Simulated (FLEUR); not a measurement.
# Calculated records

## Magnetic state of KNiF3 from several starts

Symmetry: Pm-3m, No. 221, cubic system. Conventional cell: a = 4.000 Å, b = 4.000 Å, c = 4.000 Å, α = 90.00°, β = 90.00°, γ = 90.00°. Nearest to K lie 12 F at 2.83 Å. Nearest to Ni lie 6 F at 2.00 Å. Nearest to F lie 2 Ni at 2.00 Å and 4 K at 2.83 Å. Farther neighbours and most contacts between anions are not listed.

```xyz
10
Lattice="8.0000 0.0000 0.0000 4.0000 4.0000 0.0000 4.0000 0.0000 4.0000" Properties=species:S:1:pos:R:3 pbc="T T T"
K     0.0000    0.0000    0.0000
K     4.0000    0.0000    0.0000
Ni   10.0000    2.0000    2.0000
Ni    6.0000    2.0000    2.0000
F     2.0000    2.0000    0.0000
F     6.0000    2.0000    0.0000
F     8.0000    2.0000    2.0000
F     4.0000    2.0000    2.0000
F     2.0000    0.0000    2.0000
F     6.0000    0.0000    2.0000
```

```
method                                                                   : PBE with U = 6 eV on Ni d; all-electron FLAPW, Dirac cores, scalar-relativistic bands
program                                                                  : FLEUR MaX-R8.1
settings of one run                                                      : kmax 4.4 1/bohr, gmax 13.2 1/bohr, muffin tin radii K: 2.8, Ni: 2.35, F: 1.33 bohr, lmax K: [10, 8], Ni: [8, 6], F: [6, 4], hist occupations, smearing width 0.05 eV, mixer Anderson, mixing 0.05, max iterations 120, stop 0.0001 me/bohr³, collinear spin, 3×6×6 k-mesh, double counting FLL, mesh matched on, starting moments 0 0 2 -2 0 0 0 0 0 0 μB
cost                                                                     : 5 runs, 11 min in all on 4 MPI ranks of Intel Xeon Platinum 8488C (Sapphire Rapids), shared host (the runs of this entry)
notes                                                                    : The database entry behind the starting cell differs from later determinations by our own check (about 0.35 % short). Only 5 starts were tried; other patterns of signs, canted and longer-period orders were not.
lowest state found                                                       : antiferromagnetic (initial antiferro q=(1/2,1/2,1/2) +-)
largest site spin moment                                                 : 1.81 μB
next finished state                                                      : antiferromagnetic, 16.4 meV a seeded atom higher
spinless run over the lowest (under a U no clean measure of the moments) : 2773 meV a seeded atom
```

The lowest state found is antiferromagnetic, reached from the start antiferro q=(1/2,1/2,1/2) +-, with moments up to 1.81 μB. The next finished state costs 16 meV a seeded atom.

[Logs and program files are shortened in this print: banners, set-up blocks, solver, clock and traceback lines can be left out without a mark of their own.]

[Logs are printed without paths, hosts, clocks, repeated set-up lines and the standing remarks that a program may print on its own settings, such as how far it seeks lower states.]

[Hosts, paths, dates, database ids (printed as entryN), source tags and the programs' standing remarks are cut or masked in the printed files.]

[Where a cell is said to come from a database of computed structures, the database is the Materials Project.]
